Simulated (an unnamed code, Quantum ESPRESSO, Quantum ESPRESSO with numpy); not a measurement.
# MgO2: band edges in two programs, part 2 of 4

Aim: do two plane-wave programs agree on the gap, masses and deformation potentials of MgO2?

Quantum ESPRESSO 7.5 and the unnamed code; DFT PBEsol, scalar-relativistic, plane waves, PseudoDojo stringent norm-conserving pseudopotentials (the session's first sound run).

So far. Step 2 (Ground state, Quantum ESPRESSO): At this level the gap is 2.49 eV on the k-mesh of the self-consistent run, which can miss the band edges.

## 3. Bands over the whole zone, Quantum ESPRESSO

Transport needs the bands over the whole zone. They are solved at fixed density on 12×12×12 points, with empty bands.

Input file nscf.in:

```
 &control
  verbosity = 'high'
    calculation='nscf',
    prefix='x',
    outdir='./tmp',
    pseudo_dir='./pseudo',
 /
 &system
  nbnd = 20
    ibrav=0,
    nat=3,
    ntyp=2,
    ecutwfc=92.0,
    occupations='fixed',
 /
 &electrons
  diago_full_acc = .true.
  diago_thr_init = 1.0d-9
    conv_thr=1.0d-12,
    mixing_beta=0.7,
    electron_maxstep=100,
 /
ATOMIC_SPECIES
 Mg     24.3050  Mg.upf
 O      15.9990  O.upf
CELL_PARAMETERS angstrom
     1.584393517    0.914750024    3.456714107
    -1.584393517    0.914750024    3.456714107
     0.000000000   -1.829500047    3.456714107
ATOMIC_POSITIONS crystal
 Mg     0.000000000   0.000000000   0.000000000
 O      0.429122485   0.429122485   0.429122485
 O      0.570877515   0.570877515   0.570877515
K_POINTS automatic
 12 12 12 0 0 0
```

The run is started by

```bash
> OMP_NUM_THREADS=1 mpirun -n 4 pw.x -nk 4 -in nscf.in > nscf.out
```

What it wrote:

```text
[banner, memory and clock lines left out]
Program PWSCF v.7.5

     Atomic positions and unit cell read from directory:
     ./tmp/x.save/

     Message from routine setup:
     using ibrav=0 with symmetry is DISCOURAGED, use correct ibrav instead

     G-vector sticks info

     bravais-lattice index     =            0
     lattice parameter (alat)  =       7.3907  a.u.
     unit-cell volume          =     202.8508 (a.u.)^3
     number of atoms/cell      =            3
     number of atomic types    =            2
     number of electrons       =        22.00
     number of Kohn-Sham states=           20
     kinetic-energy cutoff     =      92.0000  Ry
     charge density cutoff     =     368.0000  Ry
     Exchange-correlation= PBESOL
                           (   1   4  10   8   0   0   0)

     celldm(1)=   7.390724  celldm(2)=   0.000000  celldm(3)=   0.000000
     celldm(4)=   0.000000  celldm(5)=   0.000000  celldm(6)=   0.000000

     crystal axes: (cart. coord. in units of alat)
               a(1) = (   0.405112   0.233891   0.883843 )
               a(2) = (  -0.405112   0.233891   0.883843 )
               a(3) = (   0.000000  -0.467783   0.883843 )

     reciprocal axes: (cart. coord. in units 2 pi/alat)
               b(1) = (  1.234227  0.712581  0.377141 )
               b(2) = ( -1.234227  0.712581  0.377141 )
               b(3) = (  0.000000 -1.425163  0.377141 )

     PseudoPot. # 1 for Mg read from file:
     ./pseudo/Mg.upf
     Pseudo is Norm-conserving, Zval = 10.0
     Using radial grid of 1510 points,  4 beta functions with:
                l(1) =   0
                l(2) =   0
                l(3) =   1
                l(4) =   1

     PseudoPot. # 2 for O  read from file:
     ./pseudo/O.upf
     Pseudo is Norm-conserving + core correction, Zval =  6.0
     Using radial grid of  936 points,  5 beta functions with:
                l(1) =   0
                l(2) =   0
                l(3) =   1
                l(4) =   1
                l(5) =   2

     atomic species   valence    mass     pseudopotential
     Mg               10.00    24.30500     Mg( 1.00)
     O                 6.00    15.99900     O ( 1.00)

     12 Sym. Ops., with inversion, found

   Cartesian axes

     site n.     atom                  positions (alat units)
         1        Mg     tau(   1) = (   0.0000000   0.0000000   0.0000000  )
         2        O      tau(   2) = (  -0.0000000   0.0000000   1.1378313  )
         3        O      tau(   3) = (  -0.0000000   0.0000000   1.5136990  )

   Crystallographic axes

     site n.     atom                  positions (cryst. coord.)
         1        Mg     tau(   1) = (  0.0000000  0.0000000  0.0000000  )
         2        O      tau(   2) = (  0.4291225  0.4291225  0.4291225  )
         3        O      tau(   3) = (  0.5708775  0.5708775  0.5708775  )

     number of k points=   189
                       cart. coord. in units 2pi/alat
        k(    1) = (   0.0000000   0.0000000   0.0000000), wk =   0.0011574
        k(    2) = (   0.0000000  -0.1187636   0.0314284), wk =   0.0069444
        k(    3) = (   0.0000000  -0.2375271   0.0628568), wk =   0.0069444
        k(    4) = (   0.0000000  -0.3562907   0.0942852), wk =   0.0069444
        k(    5) = (   0.0000000  -0.4750542   0.1257136), wk =   0.0069444
        k(    6) = (   0.0000000  -0.5938178   0.1571420), wk =   0.0069444
        [...]

                       cryst. coord.
        k(    1) = (   0.0000000   0.0000000   0.0000000), wk =   0.0011574
        k(    2) = (  -0.0000000  -0.0000000   0.0833333), wk =   0.0069444
        k(    3) = (  -0.0000000  -0.0000000   0.1666667), wk =   0.0069444
        k(    4) = (  -0.0000000  -0.0000000   0.2500000), wk =   0.0069444
        k(    5) = (  -0.0000000  -0.0000000   0.3333333), wk =   0.0069444
        k(    6) = (   0.0000000   0.0000000   0.4166667), wk =   0.0069444
        [...]

     Dense  grid:    24141 G-vectors     FFT dimensions: (  45,  45,  45)

     The potential is recalculated from file :
     ./tmp/x.save/charge-density

     Starting wfcs are   13 randomized atomic wfcs +    7 random wfcs

     Band Structure Calculation
     Davidson diagonalization with overlap

     Computing kpt #:     1  of    48 on this pool

     Computing kpt #:     2  of    48 on this pool

     Computing kpt #:     3  of    48 on this pool

     Computing kpt #:     4  of    48 on this pool

     Computing kpt #:     5  of    48 on this pool

     Computing kpt #:     6  of    48 on this pool

     Computing kpt #:     7  of    48 on this pool

     Computing kpt #:     8  of    48 on this pool

     Computing kpt #:     9  of    48 on this pool

     Computing kpt #:    10  of    48 on this pool

     Computing kpt #:    11  of    48 on this pool

     Computing kpt #:    12  of    48 on this pool

     Computing kpt #:    13  of    48 on this pool

     Computing kpt #:    14  of    48 on this pool

     Computing kpt #:    15  of    48 on this pool

     Computing kpt #:    16  of    48 on this pool

[...]
Computing kpt #:    41  of    48 on this pool

     Computing kpt #:    42  of    48 on this pool

     Computing kpt #:    43  of    48 on this pool

     Computing kpt #:    44  of    48 on this pool

     Computing kpt #:    45  of    48 on this pool

     Computing kpt #:    46  of    48 on this pool

     Computing kpt #:    47  of    48 on this pool

     Computing kpt #:    48  of    48 on this pool

     ethr =  1.00E-09,  avg # of iterations = 22.9

     End of band structure calculation

          k = 0.0000 0.0000 0.0000 (  2989 PWs)   bands (ev):

   -66.3820 -33.3711 -33.3381 -33.3381 -14.8895  -7.6991  -1.2911   3.2415
     3.2415   5.9078   5.9078  11.3671  11.7229  18.9931  20.7715  21.6359
    21.6359  23.5473  23.5473  25.4217

          k = 0.0000-0.1188 0.0314 (  3026 PWs)   bands (ev):

   -66.3819 -33.3708 -33.3408 -33.3387 -14.8551  -7.7217  -1.2361   3.0350
     3.2159   5.8532   5.8753  11.5016  11.8643  19.0134  20.8641  20.9175
    21.8347  23.2218  23.6068  26.3975

          k = 0.0000-0.2375 0.0629 (  3022 PWs)   bands (ev):

   -66.3814 -33.3698 -33.3482 -33.3402 -14.7596  -7.7834  -1.0844   2.5080
     3.1472   5.7283   5.7873  11.5501  12.5109  19.0545  19.6807  21.1910
    22.4140  22.4974  23.7639  27.7095

          k = 0.0000-0.3563 0.0943 (  3018 PWs)   bands (ev):

   -66.3807 -33.3686 -33.3581 -33.3423 -14.6251  -7.8673  -0.8682   1.8427
     3.0560   5.6121   5.6694  11.4560  13.4555  18.5188  19.2686  21.3036
    21.9528  23.3016  23.9860  27.8475

     [... levels at further points cut ...]
          k =-0.0000 0.0000-0.5657 (  3008 PWs)   bands (ev):

   -66.3819 -33.3761 -33.3382 -33.3382 -14.3742  -9.4684   1.6105   2.7079
     2.7079   6.7513   6.7513   9.1690  11.6144  16.3687  21.0389  21.0389
    23.8620  23.8620  24.1877  28.5390

     highest occupied, lowest unoccupied level (ev):     6.7513    9.1690

     XML data file, pseudopotentials, collected wavefunctions
```

Numbers from this step:

```yaml
gap_on_the_band_mesh: 2.418 eV
```

## 4. Effective masses, Quantum ESPRESSO

Central differences along 13 directions give the curvature at each extremum. Two step lengths are used, which the caption names.

bands.in, as its differences from nscf.in of step 3:

```diff
@@ -2,3 +2,3 @@
   verbosity = 'high'
-    calculation='nscf',
+    calculation='bands',
     prefix='x',
@@ -33,3 +33,12 @@
  O      0.570877515   0.570877515   0.570877515
-K_POINTS automatic
- 12 12 12 0 0 0
+K_POINTS crystal
+ 106
+  -0.500000000 -0.500000000 -0.500000000 1
+  -0.489913438 -0.510086562 -0.500000000 1
+  -0.494176520 -0.494176520 -0.511646959 1
+  -0.477993875 -0.477993875 -0.477993875 1
+  -0.488749901 -0.503014455 -0.508235644 1
+  -0.496985545 -0.511250099 -0.491764356 1
+  -0.477307043 -0.491571596 -0.484439319 1
+  -0.508428404 -0.522692957 -0.515560681 1
+      [... 98 more points cut here ...]
```

The run is started by

```bash
> OMP_NUM_THREADS=1 mpirun -n 4 pw.x -nk 4 -in bands.in > bands.out
```

What it wrote:

```text
[banner, memory and clock lines left out]
Program PWSCF v.7.5

     Atomic positions and unit cell read from directory:
     ./tmp/x.save/

     Message from routine setup:
     using ibrav=0 with symmetry is DISCOURAGED, use correct ibrav instead

     G-vector sticks info

     bravais-lattice index     =            0
     lattice parameter (alat)  =       7.3907  a.u.
     unit-cell volume          =     202.8508 (a.u.)^3
     number of atoms/cell      =            3
     number of atomic types    =            2
     number of electrons       =        22.00
     number of Kohn-Sham states=           20
     kinetic-energy cutoff     =      92.0000  Ry
     charge density cutoff     =     368.0000  Ry
     Exchange-correlation= PBESOL
                           (   1   4  10   8   0   0   0)

     celldm(1)=   7.390724  celldm(2)=   0.000000  celldm(3)=   0.000000
     celldm(4)=   0.000000  celldm(5)=   0.000000  celldm(6)=   0.000000

     crystal axes: (cart. coord. in units of alat)
               a(1) = (   0.405112   0.233891   0.883843 )
               a(2) = (  -0.405112   0.233891   0.883843 )
               a(3) = (   0.000000  -0.467783   0.883843 )

     reciprocal axes: (cart. coord. in units 2 pi/alat)
               b(1) = (  1.234227  0.712581  0.377141 )
               b(2) = ( -1.234227  0.712581  0.377141 )
               b(3) = (  0.000000 -1.425163  0.377141 )

     PseudoPot. # 1 for Mg read from file:
     ./pseudo/Mg.upf
     Pseudo is Norm-conserving, Zval = 10.0
     Using radial grid of 1510 points,  4 beta functions with:
                l(1) =   0
                l(2) =   0
                l(3) =   1
                l(4) =   1

     PseudoPot. # 2 for O  read from file:
     ./pseudo/O.upf
     Pseudo is Norm-conserving + core correction, Zval =  6.0
     Using radial grid of  936 points,  5 beta functions with:
                l(1) =   0
                l(2) =   0
                l(3) =   1
                l(4) =   1
                l(5) =   2

     atomic species   valence    mass     pseudopotential
     Mg               10.00    24.30500     Mg( 1.00)
     O                 6.00    15.99900     O ( 1.00)

     12 Sym. Ops., with inversion, found

   Cartesian axes

     site n.     atom                  positions (alat units)
         1        Mg     tau(   1) = (   0.0000000   0.0000000   0.0000000  )
         2        O      tau(   2) = (  -0.0000000   0.0000000   1.1378313  )
         3        O      tau(   3) = (  -0.0000000   0.0000000   1.5136990  )

   Crystallographic axes

     site n.     atom                  positions (cryst. coord.)
         1        Mg     tau(   1) = (  0.0000000  0.0000000  0.0000000  )
         2        O      tau(   2) = (  0.4291225  0.4291225  0.4291225  )
         3        O      tau(   3) = (  0.5708775  0.5708775  0.5708775  )

     number of k points=   106
                       cart. coord. in units 2pi/alat
        k(    1) = (  -0.0000000   0.0000000  -0.5657111), wk =   0.0188679
        k(    2) = (   0.0248982   0.0000000  -0.5657111), wk =   0.0188679
        k(    3) = (  -0.0000000   0.0248982  -0.5657111), wk =   0.0188679
        k(    4) = (  -0.0000000  -0.0000000  -0.5408128), wk =   0.0188679
        k(    5) = (   0.0176057   0.0176057  -0.5657111), wk =   0.0188679
        k(    6) = (   0.0176057  -0.0176057  -0.5657111), wk =   0.0188679
        [...]

                       cryst. coord.
        k(    1) = (  -0.5000000  -0.5000000  -0.5000000), wk =   0.0188679
        k(    2) = (  -0.4899134  -0.5100866  -0.5000000), wk =   0.0188679
        k(    3) = (  -0.4941765  -0.4941765  -0.5116470), wk =   0.0188679
        k(    4) = (  -0.4779939  -0.4779939  -0.4779939), wk =   0.0188679
        k(    5) = (  -0.4887499  -0.5030145  -0.5082356), wk =   0.0188679
        k(    6) = (  -0.4969855  -0.5112501  -0.4917644), wk =   0.0188679
        [...]

     Dense  grid:    24141 G-vectors     FFT dimensions: (  45,  45,  45)

     The potential is recalculated from file :
     ./tmp/x.save/charge-density

     Starting wfcs are   13 randomized atomic wfcs +    7 random wfcs

     Band Structure Calculation
     Davidson diagonalization with overlap

     Computing kpt #:     1  of    27 on this pool

     Computing kpt #:     2  of    27 on this pool

     Computing kpt #:     3  of    27 on this pool

     Computing kpt #:     4  of    27 on this pool

     Computing kpt #:     5  of    27 on this pool

     Computing kpt #:     6  of    27 on this pool

     Computing kpt #:     7  of    27 on this pool

     Computing kpt #:     8  of    27 on this pool

     Computing kpt #:     9  of    27 on this pool

     Computing kpt #:    10  of    27 on this pool

     Computing kpt #:    11  of    27 on this pool

     Computing kpt #:    12  of    27 on this pool

     Computing kpt #:    13  of    27 on this pool

     Computing kpt #:    14  of    27 on this pool

     Computing kpt #:    15  of    27 on this pool

     Computing kpt #:    16  of    27 on this pool

[...]
Computing kpt #:    20  of    27 on this pool

     Computing kpt #:    21  of    27 on this pool

     Computing kpt #:    22  of    27 on this pool

     Computing kpt #:    23  of    27 on this pool

     Computing kpt #:    24  of    27 on this pool

     Computing kpt #:    25  of    27 on this pool

     Computing kpt #:    26  of    27 on this pool

     Computing kpt #:    27  of    27 on this pool

     ethr =  1.00E-09,  avg # of iterations = 20.5

     End of band structure calculation

          k =-0.0000 0.0000-0.5657 (  3008 PWs)   bands (ev):

   -66.3819 -33.3761 -33.3382 -33.3382 -14.3742  -9.4684   1.6105   2.7079
     2.7079   6.7513   6.7513   9.1690  11.6144  16.3687  21.0389  21.0389
    23.8620  23.8620  24.1877  28.5390

          k = 0.0249 0.0000-0.5657 (  3004 PWs)   bands (ev):

   -66.3819 -33.3760 -33.3383 -33.3382 -14.3737  -9.4662   1.6076   2.7020
     2.7066   6.7412   6.7503   9.1753  11.6270  16.3746  20.9953  21.0468
    23.8368  23.8656  24.2382  28.5735

          k =-0.0000 0.0249-0.5657 (  3002 PWs)   bands (ev):

   -66.3819 -33.3760 -33.3383 -33.3382 -14.3737  -9.4662   1.6076   2.7020
     2.7066   6.7412   6.7503   9.1753  11.6270  16.3746  20.9953  21.0468
    23.8366  23.8659  24.2382  28.5735

          k =-0.0000-0.0000-0.5408 (  3002 PWs)   bands (ev):

   -66.3819 -33.3760 -33.3382 -33.3382 -14.3772  -9.4608   1.5953   2.7099
     2.7099   6.7477   6.7477   9.1775  11.6254  16.3652  21.0376  21.0376
    23.8710  23.8710  24.1883  28.4956

     [... levels at further points cut ...]
          k = 0.0287-0.0287-0.5945 (  3005 PWs)   bands (ev):

   -66.3819 -33.3760 -33.3385 -33.3383 -14.3767  -9.4524   1.5829   2.6964
     2.7054   6.7152   6.7488   9.1970  11.6625  16.3798  20.9271  21.0547
    23.7948  23.8969  24.3201  28.5714

     XML data file, pseudopotentials, collected wavefunctions
```

Numbers from this step:

* gap: 2.418 eV
* least direct gap at the extrema: 2.418 eV

Principal masses from central differences at 0.008 and 0.03 1/Å; none where several bands meet, where no mass tensor could be fitted or where the gap at the point is too small for a parabola; 0.04 and 0.08 1/Å away from Γ, extrapolated to zero step, since the plane-wave count jumps with k. Band extrema:

| band | point | k1 | k2 | k3 | valleys in the zone | degeneracy | E - E_VBM (eV) | direct gap there (eV) | m1 (m_e) | m2 (m_e) | m3 (m_e) | DOS mass of one valley (m_e) | conductivity mass (m_e) | non-parabolicity (1/eV) |
| --- | --- | --- | --- | --- | --- | --- | --- | --- | --- | --- | --- | --- | --- | --- |
| conduction | T | -0.5 | -0.5 | 0.5 | 1 | 1 | 2.418 | 2.418 | 0.714 | 0.95 | 0.95 | 0.864 | 0.856 | - |
| valence | T | -0.5 | -0.5 | 0.5 | 1 | 2 | 0 | 2.418 | - | - | - | - | - | - |

Cartesian directions of the cell. Directional masses, by row:

| band | point | branch from the edge | offset from the edge (eV) | m along 100 (m_e) | m along 010 (m_e) | m along 001 (m_e) | m along 110 (m_e) | m along 101 (m_e) | m along 011 (m_e) | m along 111 (m_e) |
| --- | --- | --- | --- | --- | --- | --- | --- | --- | --- | --- |
| conduction | T | 1 | 0 | 0.95 | 0.95 | 0.714 | 0.95 | 0.816 | 0.816 | 0.856 |
| valence | T | 1 | 0 | 5.84 | 5.85 | 1.7 | 5.85 | 3.45 | 1.53 | 9.67 |
| valence | T | 2 | 0 | 0.602 | 0.602 | 1.7 | 0.602 | 0.824 | 1.18 | 0.663 |

The refined gap is 2.418 eV, 72 meV under the value on the ground-state mesh, which misses an extremum.

## 5. Transport from the interpolated bands, Quantum ESPRESSO

The bands are interpolated by star functions and summed on a fine mesh. With rigid bands and one relaxation time τ, the Seebeck coefficient is free of τ and the conductivities scale with it.

This step: DFT PBEsol, scalar-relativistic, plane waves, PseudoDojo stringent norm-conserving pseudopotentials (Quantum ESPRESSO with numpy post-processing).

Numbers from this step:

```yaml
hole_density_of_states_mass_at_300_k: 6.44 m_e, all valleys
electron_density_of_states_mass_at_300_k: 0.894 m_e, all valleys; rough where light
gap_used: 2.418 eV
```

Mean of the diagonal. Table of Seebeck coefficient by n-type doping:

| n-type doping (cm^-3) | 300 K (μV/K) | 600 K (μV/K) | 900 K (μV/K) |
| --- | --- | --- | --- |
| 1.0e17 | -676 | -770 | -827 |
| 1.0e18 | -478 | -572 | -628 |
| 3.0e18 | -384 | -477 | -534 |
| 1.0e19 | -283 | -375 | -431 |
| 3.0e19 | -196 | -283 | -338 |
| 1.0e20 | -114 | -188 | -239 |
| 3.0e20 | -61.7 | -115 | -158 |
| 1.0e21 | -30.6 | -60.8 | -89.5 |

Mean of the diagonal. The Seebeck coefficient by p-type doping:

| p-type doping (cm^-3) | 300 K (μV/K) | 600 K (μV/K) | 900 K (μV/K) |
| --- | --- | --- | --- |
| 1.0e17 | 926 | 1018 | 1065 |
| 1.0e18 | 728 | 820 | 866 |
| 3.0e18 | 633 | 725 | 772 |
| 1.0e19 | 529 | 621 | 668 |
| 3.0e19 | 435 | 527 | 573 |
| 1.0e20 | 332 | 423 | 470 |
| 3.0e20 | 242 | 330 | 376 |
| 1.0e21 | 152 | 231 | 274 |

Settings: bands on 12×12×12 points, 1094 star functions (5 a point), sums on 72×72×72; no shift of the gap.

(Continued in part 3 of 4.)

[Launcher and loader lines and one remark on files are left out of these logs.]

[Logs are printed without paths, hosts, clocks, repeated set-up lines and the standing remarks that a program may print on its own settings, such as how far it seeks lower states.]

[Hosts, paths, dates, database ids (printed as entryN), source tags and the programs' standing remarks are cut or masked in the printed files.]
